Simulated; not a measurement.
# BaTiO3 (Barioperovskite, Amm2): stress along the axis against strain, fitted and tested on a withheld row

System: BaTiO3 (Barioperovskite, Amm2), 3 O, 1 Ti and 1 Ba in the cell. From the study “BaTiO3 (Barioperovskite, Amm2): modes against uniaxial strain along c”.

Method: DFT LDA, scalar-relativistic, plane waves, PAW; PAW set soft_1. Settings shared by all rows: cutoff 420 eV. Spin-orbit coupling is left out, which can matter for the heavy elements here. The PAW files were made for PBE; the program adapts parts of them to the functional of the run, but their partial waves stay those of PBE, an approximation that was not tested in this session. Only the zone centre was solved, so an instability at another wavevector cannot show here.

Stress is positive in compression; energies are extrapolated to zero smearing, and E0 is that at rest; imaginary frequencies occur in the series; the edges not held and the atoms are relaxed in each cell.

Results; the value marked ? is withheld:

```tsv
strain (%)	stress along the axis (GPa)
-4	?
-3	8.90
-2	5.69
-1	2.72
0	0.00
1	-2.47
2	-4.71
3	-6.70
4	-8.46
```

**Question.** Choose a law, fit it, and give the withheld stress along the axis (strain = -4 %).

**Law.** Hooke's law makes the stress proportional to the strain at first, and higher-order elasticity bends the line, so a cubic is fitted; stress is positive in compression. In symbols, σ = c0 + c1 x + c2 x² + c3 x³, x in %, with stress along the axis in GPa.

**Fit.** Least squares on 8 rows gives c0 = 0.0021645, c1 = -2.5971, c2 = 0.12194 and c3 = -3.7879e-4.

```tsv
strain (%)	computed	fit	computed − fit
-3	8.90	8.901	-0.001
-2	5.69	5.687	0.003
-1	2.72	2.722	-0.002
0	0.00	0.002	-0.002
1	-2.47	-2.473	0.003
2	-4.71	-4.707	-0.003
3	-6.70	-6.702	0.002
4	-8.46	-8.459	-0.001
```

The slope at zero strain gives a Young’s modulus of −100 c1 = 260 GPa along c.

**Prediction.** At strain = -4 % the law predicts 12.366 GPa. The computed value is 12.34 GPa, 0.026 below the prediction (0.2 % of it). The row lies beyond the fitted rows, so this is an extrapolation. The miss is 12 times the rms residual of the fit, 0.002.

Measured cost of this study's runs, whether or not they are used above (LDA, BaTiO3, 5 atoms, cutoff 420 eV), all on 8 threads of Arm Neoverse V2, shared host:

| run | k-mesh | runs | wall time |
| --- | --- | --- | --- |
| cell relaxation | 6×6×6 | 1 | 11 s |
| cell relaxation | 8×8×8 | 10 | 16 to 33 s each |
| DFPT phonons | 8×8×8 | 9 | 1.7 to 2 min each |

[Logs are printed without paths, hosts, clocks, repeated set-up lines and the standing remarks that a program may print on its own settings, such as how far it seeks lower states.]

[Hosts, paths, dates, database ids (printed as entryN), source tags and the programs' standing remarks are cut or masked in the printed files.]
